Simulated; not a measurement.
# How settings change the result for generalised stacking fault on (110) of BePd (80 atoms), part 2 of 2

One fixed geometry of generalised stacking fault on (110) of BePd (80 atoms) is solved on a ladder of settings. A setting counts as converged where the r.m.s. difference of forces stays under 1 % of the r.m.s. force.

Kohn-Sham DFT, PBE, PAW (set soft_2), plane waves.

The cell: 40 Be and 40 Pd. The cell is under 6 Å thick along one periodic direction. The host structure and its lattice constant were typed by rule, without a check against the phase diagram.

So far. Step 3 (Cutoff 200 eV): Forces differ from the reference by 100 meV/Å r.m.s., 32 % of their size, far over a tolerance of 1 %; the energy by +6095 meV/atom and the pressure by -1.2 GPa. The setting is coarser than the default on purpose. Step 4 (Dispersion D4): Forces differ from the reference by 0.56 meV/Å r.m.s., 0.18 % of their size; the pressure by -4.4 GPa.

## (5) Cutoff 300 eV

The basis is cut, and this run measures the price in accuracy. It goes from 420 to 300 eV.

This step: Kohn-Sham DFT, PBE, PAW (set soft_2), plane waves.

The input, input.yaml:

```yaml
crystal:
  lattice:
    - [5.626, 0.0, 0.0]
    - [0.0, 7.95637, 0.0]
    - [0.70325, 0.0, 19.89091]
  atoms:
    [... the 80 atom lines of step 2 ...]
kpoints:
  mp_grid: { grid: [4, 3, 1] }
hamiltonian:
  xc: pbe
scf:
  occupations: { method: methfessel_paxton, width: 0.15 }
output:
  forces: true
  stress: true
  populations: true
  dos:
    method: { smearing: { sigma: 0.08 } }
    de: 0.1
    projected: { site_lists: { Be: [Be], Pd: [Pd] } }
  eigenvalues: true
basis:
  ecutwfc: "300 eV"
```

Run with:

```console
dft run input.yaml --threads 4 --pin off --max-ram 8192MiB --backend cpu --events-out ev --progress --plain --runs-dir out
```

Numbers of over 12 decimals in the logs are rounded to 6 here.

The program printed:

```text
[...]
Crystal: 80 atoms, lattice volume = 890.368 Å³
Basis set: ecut = 300 eV, 10481 PW (Γ), exchange–correlation on 64×90×240 points (8 copies of the dense FFT grid, shifted against one another)
Bands: 480, of which v1, the nominal top of the filled ones, is band 400 counted from 1 (399 counted from 0)
Symmetry: 1 space group operations
[...]
k-points: 7 of 12 (time reversal used)
[...]
SCF iter   1: F=—  HF=-282660.455019 eV  |F-HF|=—  |Δ(HF+E_count)|=         —  Δρ=1.02e-2  dr2=4.63e-1  ethr=1.77e-3  ⟨swp⟩=5.0  Hψ=12067  notcnv=0  defer=117
[...]
SCF iter   9: F=-282660.365169 eV  HF=-282660.365169 eV  |F-HF|=9.02e-9  |Δ(HF+E_count)|=   9.37e-9  S|Δr|=    0.00e0  Δρ=4.00e-7  dr2=9.28e-9  ethr=1.25e-11  ⟨swp⟩=10.6  Hψ=14227  notcnv=0
SCF 1 converged in 9 iterations: F = -282660.365169 eV  dr2 = 9.28e-9
[...]
SCF converged after 9 iterations
[...]
Free energy (F): -282660.365169 eV
[...]
Internal energy: -282660.283072 eV  (E = F + TS)
E sigma→0 (E₀):  -282660.344645 eV
Entropy (-TS):   -0.082097 eV (-1.026 meV/atom)
Fermi energy:    16.908860 eV
[...]
--- Forces (eV/Å), atoms counted from 1 ---
  atom   1  Be     0.54942218    -0.03434800    -1.07636338
  atom   2  Pd    -0.73664054     0.02332069     0.99050148
  atom   3  Be     0.75249802     0.10242758    -1.52385098
  atom   4  Pd    -0.57063376    -0.00454007     0.48014106
  atom   5  Be     0.68023712    -0.12917638    -1.17838929
  atom   6  Pd    -0.58216118    -0.20721904     0.74719334
  atom   7  Be     0.62145249    -0.03912552    -1.24723723
  atom   8  Pd    -0.61510713    -0.13104937     0.51961867
  atom   9  Be    -0.56416306     0.05077581     1.16587720
  atom  10  Pd     0.07624775     0.11570601    -0.04694584
  atom  11  Be    -0.57103926     0.11144776     1.09625396
  atom  12  Pd    -0.02865799    -0.20025886    -0.01178361
  atom  13  Be    -0.10207930    -0.00312594     0.09247946
  atom  14  Pd     0.03218576    -0.10964924    -0.01817681
[...]
atom  79  Be    -0.05711137    -0.08557351     0.01304341
  atom  80  Pd     0.71638813     0.10304429    -0.45987772
  max |Σ_I F_I| component: 5.65e-5 eV/Å
--- Stress (GPa, compression-positive) ---
        4.469924       0.005824      -2.414293
        0.005824       2.283469       0.020654
       -2.414293       0.020654       5.052076
  P = ⅓ Tr σ = 3.9352 GPa (39.352 kbar)
--- Band table (eV; the first three rows and the last of 7) ---
[...]
--- Löwdin populations: 80 sites ---
  site symbol       q [e]
     0     Be      1.3940
     1     Pd     17.6188
     2     Be      1.3952
[...]
79     Pd     17.6169
  spilling = 0.049902 (of n_electrons = 800.000000)
```

Wall time 2.6 min (4 threads of Arm Neoverse V2, shared host); peak memory 5 GiB; 10 min of CPU time.

Forces differ from the reference by 3.2 meV/Å r.m.s., 1.0 % of their size, over a tolerance of 1 %; the energy by +101 meV/atom and the pressure by -0.040 GPa. The setting is coarser than the default on purpose.

## (6) Γ point alone

Dropping to Γ tests how far the cell itself samples the zone.

input.yaml, the sections that differ from step 5:

```yaml
kpoints:
  mp_grid: { grid: [1, 1, 1] }
output:
  forces: true
  stress: true
  populations: true
  dos:
    method: { smearing: { sigma: 0.15 } }
    de: 0.1
    projected: { site_lists: { Be: [Be], Pd: [Pd] } }
  eigenvalues: true
# crystal, hamiltonian, scf: as in step 5
# basis: removed
```

The program printed:

```text
[...]
Crystal: 80 atoms, lattice volume = 890.368 Å³
Basis set: ecut = 420 eV, 17381 PW (Γ), exchange–correlation on 80×108×270 points (8 copies of the dense FFT grid, shifted against one another)
Bands: 480, of which v1, the nominal top of the filled ones, is band 400 counted from 1 (399 counted from 0)
Symmetry: 1 space group operations
[...]
k-points: 1
[...]
SCF iter   1: F=—  HF=-282647.077924 eV  |F-HF|=—  |Δ(HF+E_count)|=         —  Δρ=2.00e-2  dr2=4.76e0  ethr=1.77e-3  ⟨swp⟩=5.0  Hψ=1702  notcnv=0  defer=14
[...]
SCF iter   9: F=-282646.280837 eV  HF=-282646.280837 eV  |F-HF|=1.46e-8  |Δ(HF+E_count)|=   2.06e-8  S|Δr|=    0.00e0  Δρ=8.42e-7  dr2=1.69e-8  ethr=1.25e-11  ⟨swp⟩=11.0  Hψ=2168  notcnv=0
SCF 1 converged in 9 iterations: F = -282646.280837 eV  dr2 = 1.69e-8
[...]
SCF converged after 9 iterations
[...]
Free energy (F): -282646.280837 eV
[...]
Internal energy: -282646.260672 eV  (E = F + TS)
E sigma→0 (E₀):  -282646.275796 eV
Entropy (-TS):   -0.020165 eV (-0.252 meV/atom)
Fermi energy:    16.714616 eV
[...]
--- Forces (eV/Å), atoms counted from 1 ---
  atom   1  Be     0.39075521    -0.01948145    -1.08985360
  atom   2  Pd    -0.22496940     0.04683667     0.47298344
  atom   3  Be     0.58989357     0.09018604    -1.57057921
  atom   4  Pd    -0.08545544    -0.02954733     0.06021624
  atom   5  Be     0.52620971    -0.14744010    -1.18909395
  atom   6  Pd    -0.08805123    -0.23870239     0.24470059
  atom   7  Be     0.45324626    -0.03839536    -1.28229387
  atom   8  Pd    -0.13485871    -0.15363067     0.07898950
  atom   9  Be    -0.40410965     0.04790815     1.19133436
  atom  10  Pd    -0.10495796    -0.01159375    -0.21073924
  atom  11  Be    -0.41515328     0.11477283     1.10995312
  atom  12  Pd    -0.20410222    -0.07105466    -0.18804818
  atom  13  Be    -0.16033137     0.00088079     0.30372159
  atom  14  Pd     0.03087055    -0.01258422     0.02885075
[...]
atom  79  Be     0.00518869    -0.08309840    -0.17438227
  atom  80  Pd     0.23396838     0.06245021    -0.06195509
  max |Σ_I F_I| component: 1.07e-5 eV/Å
--- Stress (GPa, compression-positive) ---
       15.265563       0.014079      -2.033970
        0.014079       0.350499       0.032557
       -2.033970       0.032557       4.787857
  P = ⅓ Tr σ = 6.8013 GPa (68.013 kbar)
--- Band table (eV) ---
[...]
--- Löwdin populations: 80 sites ---
  site symbol       q [e]
     0     Be      1.2736
     1     Pd     17.5831
     2     Be      1.2727
[...]
79     Pd     17.5817
  spilling = 0.057578 (of n_electrons = 800.000000)
```

Elapsed: 16 s, on 4 threads; peak memory 1.5 GiB.

Forces differ from the reference by 145 meV/Å r.m.s., 47 % of their size, far over a tolerance of 1 %; the energy by +277 meV/atom and the pressure by +2.8 GPa. The setting is coarser than the default on purpose.

## (7) What each setting buys

Each row is set against the plane-wave reference (Kohn-Sham DFT, PBE, PAW (set soft_2), plane waves; r.m.s. force component 0.309 eV/Å). Energies are set beside the reference only for runs with its functional, potentials and electron count. The program adds a Pulay correction for the finite basis to its stress, so pressure follows the cutoff otherwise than in a code without one. Times are for 4 threads of Arm Neoverse V2, shared host. The reference's time includes ELF and grids, which some other runs skip.

```tsv
run	Δ force, r.m.s. (meV/Å)	share of r.m.s. force (%)	Δ energy (meV/atom)	Δ pressure (GPa)	cycles	time	host memory (GiB)
reference	-	-	-	-	8	4 min	4.9
cutoff 200 eV	99.8	32.3	6095	-1.21	10	1.9 min	3.6
dispersion D4	0.56	0.181	-	-4.36	8	3.7 min	4.9
cutoff 300 eV	3.20	1.04	101	-0.0396	9	2.6 min	5.0
Γ point alone	145	46.9	277	2.83	9	16 s	1.5
```

## (8) The reference in detail

The comparisons rest on this run, so its electronic structure is set out here.

Neighbours are counted within 2.98 Å (Be-Be), 2.72 Å (Be-Pd), 3.16 Å (Pd-Pd), cutoffs set anew for this text.

Length of the force by element and coordination:

```tsv
element	coordination	atoms	mean length of the force (eV/Å)	spread	least	most
Be	all	40	0.350	0.515	0.0409	1.71
Be	13	8	1.37	0.144	1.21	1.71
Be	14	32	0.0945	0.0338	0.0409	0.187
Pd	all	40	0.292	0.315	0.006	1.24
Pd	13	8	0.896	0.160	0.692	1.24
Pd	14	32	0.141	0.0593	0.006	0.280
```

States in the cell by windows of 1 eV, zero at the Fermi level; the larger projections on atomic orbitals stand beside the total:

```tsv
from (eV)	to (eV)	total	Pd d	Be s
-14	-10	0.0	0.0	0.0
-10	-9	2.3	0.0	2.1
-9	-8	7.7	0.4	6.5
-8	-7	14.8	3.2	9.8
-7	-6	57.6	40.1	13.6
-6	-5	87.3	78.0	3.2
-5	-4	78.4	71.7	2.3
-4	-3	106.1	97.9	4.2
-3	-2	87.1	75.0	6.3
-2	-1	24.1	13.7	4.6
-1	0	13.8	3.8	1.4
0	1	27.2	5.9	1.4
1	2	21.7	2.7	1.1
2	3	16.9	1.1	0.5
3	4	9.8	0.4	0.2
4	5	11.7	0.5	1.5
```

The stored curve holds about 479 of the 800 electrons; the rest, give or take the few that broadening carries across the Fermi level, lie in deeper levels below its range.

The levels nearest the highest filled one (over half full), pooled over k-points and spins:

```tsv
level less the highest filled one (eV)	occupation
-0.0096	1.18
-0.0095	1.18
-0.0093	1.17
-0.0041	1.12
-0.0037	1.11
0	1.07
0.0163	0.887
0.0212	0.832
0.0274	0.764
0.0338	0.695
0.0379	0.651
0.0383	0.647
```

Valence density in the ca plane at fractional y = 0.000, with atoms of Be and Pd within 0.2 Å of it. It is the smooth field of the valence electrons, not physical close to the nuclei.

Values in units of 1e0 e/Å³, 8 rows by 16 columns, each cell a mean:
```
0.2 0.6 0.7 0.2 0.2 0.4 0.4 0.2 0.2 0.3 0.3 0.2 0.2 0.3 0.3 0.2
0.3 4.7 6.4 0.3 0.2 3.8 4.8 0.3 0.2 2.5 3.4 0.3 0.2 1.6 2.2 0.3
0.2 4.1 6.2 0.3 0.2 5.3 7.2 0.3 0.2 5.8 8.2 0.3 0.2 5.8 8.3 0.3
0.2 0.4 0.6 0.2 0.2 0.8 1.0 0.2 0.2 1.3 1.9 0.3 0.2 2.0 3.1 0.3
0.2 0.6 0.7 0.2 0.2 0.4 0.4 0.2 0.2 0.3 0.3 0.2 0.2 0.3 0.3 0.2
0.3 5.0 6.3 0.3 0.2 3.6 4.9 0.3 0.2 2.7 3.5 0.3 0.2 1.7 2.2 0.3
0.2 4.3 5.9 0.3 0.2 5.1 7.4 0.3 0.2 5.8 8.0 0.3 0.2 6.0 8.1 0.3
0.2 0.4 0.6 0.2 0.2 0.8 1.1 0.2 0.2 1.3 1.9 0.3 0.2 2.1 3.1 0.3
```
Columns run along c (16.0 Å, from fractional 0.00 to 0.80 of the cell), rows up along a (5.6 Å). Atoms in or near the plane, at fractional coordinates: Pd at (0.10, 0.24), Be at (0.00, 0.37), Pd at (0.10, 0.74), Be at (0.20, 0.98), Pd at (0.30, 0.21), Be at (0.20, 0.47), Pd at (0.30, 0.71), Be at (0.40, 0.95), Pd at (0.50, 0.19), Be at (0.40, 0.45), Pd at (0.50, 0.69), Be at (0.60, 0.93), Pd at (0.70, 0.16), Be at (0.60, 0.42) and more.

ELF in the ca plane at fractional y = 0.000, with atoms of Be and Pd within 0.2 Å of it. It is the smooth field of the valence electrons, not physical close to the nuclei.

Values, 8 rows by 16 columns, each cell a mean:
```
0.18 0.30 0.30 0.27 0.20 0.30 0.27 0.23 0.16 0.30 0.27 0.22 0.15 0.29 0.26 0.22
0.29 0.44 0.45 0.34 0.36 0.42 0.43 0.34 0.36 0.39 0.41 0.34 0.33 0.35 0.37 0.32
0.34 0.41 0.45 0.32 0.35 0.43 0.44 0.32 0.35 0.43 0.44 0.32 0.34 0.43 0.43 0.32
0.31 0.24 0.29 0.27 0.24 0.32 0.31 0.31 0.28 0.34 0.36 0.34 0.32 0.37 0.41 0.35
0.18 0.31 0.29 0.26 0.19 0.30 0.27 0.24 0.16 0.30 0.27 0.22 0.15 0.30 0.26 0.23
0.29 0.45 0.45 0.34 0.37 0.41 0.44 0.34 0.36 0.39 0.41 0.34 0.33 0.36 0.37 0.32
0.34 0.41 0.44 0.32 0.36 0.42 0.44 0.32 0.34 0.43 0.44 0.32 0.34 0.43 0.43 0.32
0.31 0.24 0.29 0.26 0.23 0.31 0.32 0.31 0.28 0.34 0.36 0.33 0.32 0.37 0.40 0.35
```
Columns run along c (16.0 Å, from fractional 0.00 to 0.80 of the cell), rows up along a (5.6 Å). Atoms in or near the plane, at fractional coordinates: Pd at (0.10, 0.24), Be at (0.00, 0.37), Pd at (0.10, 0.74), Be at (0.20, 0.98), Pd at (0.30, 0.21), Be at (0.20, 0.47), Pd at (0.30, 0.71), Be at (0.40, 0.95), Pd at (0.50, 0.19), Be at (0.40, 0.45), Pd at (0.50, 0.69), Be at (0.60, 0.93), Pd at (0.70, 0.16), Be at (0.60, 0.42) and more.

Forces differ by site in this geometry: Be atoms with 13 neighbours bear 1.4 eV/Å on average, against 0.095 eV/Å for those with 14.

## (9) Structure statistics

Bonds and neighbours are counted at the geometry of the runs.

Density 8.61 g/cm³, 11.13 Å³ an atom.

Pair distribution functions g(r), in bins of 0.1 Å:

```tsv
r (Å)	total	Be-Be	Be-Pd	Pd-Pd
1.95	0.00	0.00	0.00	0.00
2.05	0.05	0.00	0.10	0.00
2.15	0.34	0.00	0.69	0.00
2.25	0.00	0.00	0.00	0.00
2.35	0.04	0.00	0.08	0.00
2.45	11.30	0.00	22.70	0.00
2.55	0.00	0.00	0.00	0.00
2.65	0.00	0.00	0.00	0.00
2.75	1.12	2.65	0.00	1.84
2.85	5.45	10.30	0.27	11.00
2.95	0.31	0.41	0.15	0.52
3.05	0.00	0.00	0.00	0.00
3.15	0.00	0.00	0.00	0.00
3.25	0.00	0.00	0.00	0.00
3.35	0.00	0.00	0.00	0.00
3.45	0.04	0.15	0.00	0.00
3.55	0.25	0.43	0.00	0.57
3.65	0.00	0.00	0.00	0.00
3.75	0.00	0.00	0.00	0.00
3.85	0.00	0.00	0.00	0.00
3.95	5.89	11.80	0.00	11.80
4.05	0.49	0.76	0.22	0.76
4.15	0.00	0.00	0.00	0.00
4.25	0.00	0.00	0.00	0.00
4.35	0.00	0.00	0.00	0.00
4.45	0.30	0.31	0.29	0.31
4.55	0.57	0.39	0.76	0.39
4.65	8.60	0.00	17.20	0.00
4.75	0.02	0.00	0.04	0.00
4.85	2.64	5.23	0.04	5.26
4.95	0.48	0.15	0.84	0.11
5.05	0.00	0.00	0.00	0.00
5.15	0.00	0.00	0.00	0.00
5.25	0.04	0.06	0.05	0.00
5.35	0.15	0.19	0.08	0.25
5.45	0.00	0.00	0.00	0.00
5.55	0.05	0.09	0.00	0.11
5.65	2.05	3.46	0.65	3.43
5.75	0.02	0.03	0.01	0.03
5.85	0.00	0.00	0.00	0.00
5.95	0.06	0.07	0.04	0.07
6.05	0.33	0.32	0.34	0.32
6.15	4.77	0.00	9.54	0.00
6.25	3.60	7.00	0.01	7.40
```

Bonds by pair of elements; cutoffs follow the first minimum of g(r), held within bounds set by covalent radii, and pairs that aren't listed don't count as bonded (cutoffs were set anew for this text, so counts can differ from the run's own analysis):

```tsv
pair A-B	cutoff (Å)	bonds	mean length (Å)	spread (Å)	shortest (Å)	B about A	A about B
Be-Be	2.98	120	2.82	0.026	2.77	6	6
Be-Pd	2.72	312	2.43	0.053	2.07	7.8	7.8
Pd-Pd	3.16	120	2.82	0.025	2.78	6	6
```

How many atoms have how many bonded neighbours:

```tsv
element	mean	13	14
Be	13.8	8	32
Pd	13.8	8	32
```

Bond length by coordination (bonds to H left out):

```tsv
element	coordination	atoms	mean bond length (Å)
Be	13	8	2.60
Be	14	32	2.60
Pd	13	8	2.60
Pd	14	32	2.60
```

With the cutoffs above, 80 % of Be atoms have 14 and 80 % of Pd atoms have 14 bonded neighbours.

The surroundings of Be3, which bears the longest force, nearest first, numbered as they follow in the input and with coordinates relative to it.

```tsv
atom	x	y	z	distance (Å)	bonds	Fx	Fy	Fz (eV/Å)
Be3	0.00	0.00	0.00	0.00	13	0.76	0.10	-1.54
Pd2	-0.70	0.01	1.95	2.07	13	-0.73	0.03	1.00
Pd78	-1.40	-1.97	-0.01	2.41	13	0.49	-0.05	-0.85
Pd80	1.40	-1.98	-0.04	2.43	13	0.71	0.10	-0.47
Pd64	1.39	0.01	-2.00	2.44	14	0.25	0.08	-0.10
Pd74	-1.41	2.00	-0.03	2.45	13	0.68	0.09	-0.55
Pd76	1.42	2.00	-0.02	2.46	13	0.47	0.01	-0.51
Pd62	-1.40	0.02	-2.02	2.46	14	-0.20	-0.02	0.01
Be1	-2.80	0.02	-0.03	2.80	13	0.55	-0.03	-1.08
Be79	0.02	-1.96	-2.03	2.82	14	-0.05	-0.08	0.01
Be1	2.83	0.02	-0.03	2.83	13	0.55	-0.03	-1.08
Be75	0.01	2.00	-2.01	2.84	14	0.08	0.01	-0.02
Be19	0.71	-1.98	1.97	2.88	13	-0.62	0.03	1.16
Be11	0.70	1.99	1.98	2.89	13	-0.57	0.11	1.10
Pd4	2.11	0.01	1.98	2.89	13	-0.56	0.00	0.49
```

The column of bonds counts only the pairs Be-Be within 2.98 Å, Be-Pd within 2.72 Å, Pd-Pd within 3.16 Å; other neighbours, such as metal atoms beside each other in a compound, aren't counted, and periodic images can show an atom twice.

## (10) Outcome

* free energy per atom: -3533.3559 eV/atom
* density: 8.611 g/cm³
* pressure: 3.975 GPa
* r.m.s. force component: 0.3088 eV/Å
* wall time of the 5 DFT runs: 12 min

No finished run tests a higher cutoff or a denser k-mesh on its own, so convergence there is open, and in a cell without a clear gap sampling can be the largest error. Of the numerical variants, cutoff 300 eV (1.0 %), cutoff 200 eV (32 %) and Γ point alone (47 %) lie over 1 %. The change to dispersion D4 moves the forces by 0.56 meV/Å r.m.s. (0.18 %).

40 levels are partly filled, by over 2 % (on the run's k-points), as in a metal. Forces differ by site in this geometry: Be atoms with 13 neighbours bear 1.4 eV/Å on average, against 0.095 eV/Å for those with 14. With the cutoffs above, 80 % of Be atoms have 14 and 80 % of Pd atoms have 14 bonded neighbours.

**Limits.** The geometry was built by rule, was displaced at random and isn't relaxed at this level: its force components are 0.31 eV/Å r.m.s. The pressure of 4.0 GPa means that a free cell would grow at this level.

[Logs are printed without paths, hosts, clocks, repeated set-up lines and the standing remarks that a program may print on its own settings, such as how far it seeks lower states.]

[Hosts, paths, dates, database ids (printed as entryN), source tags and the programs' standing remarks are cut or masked in the printed files.]
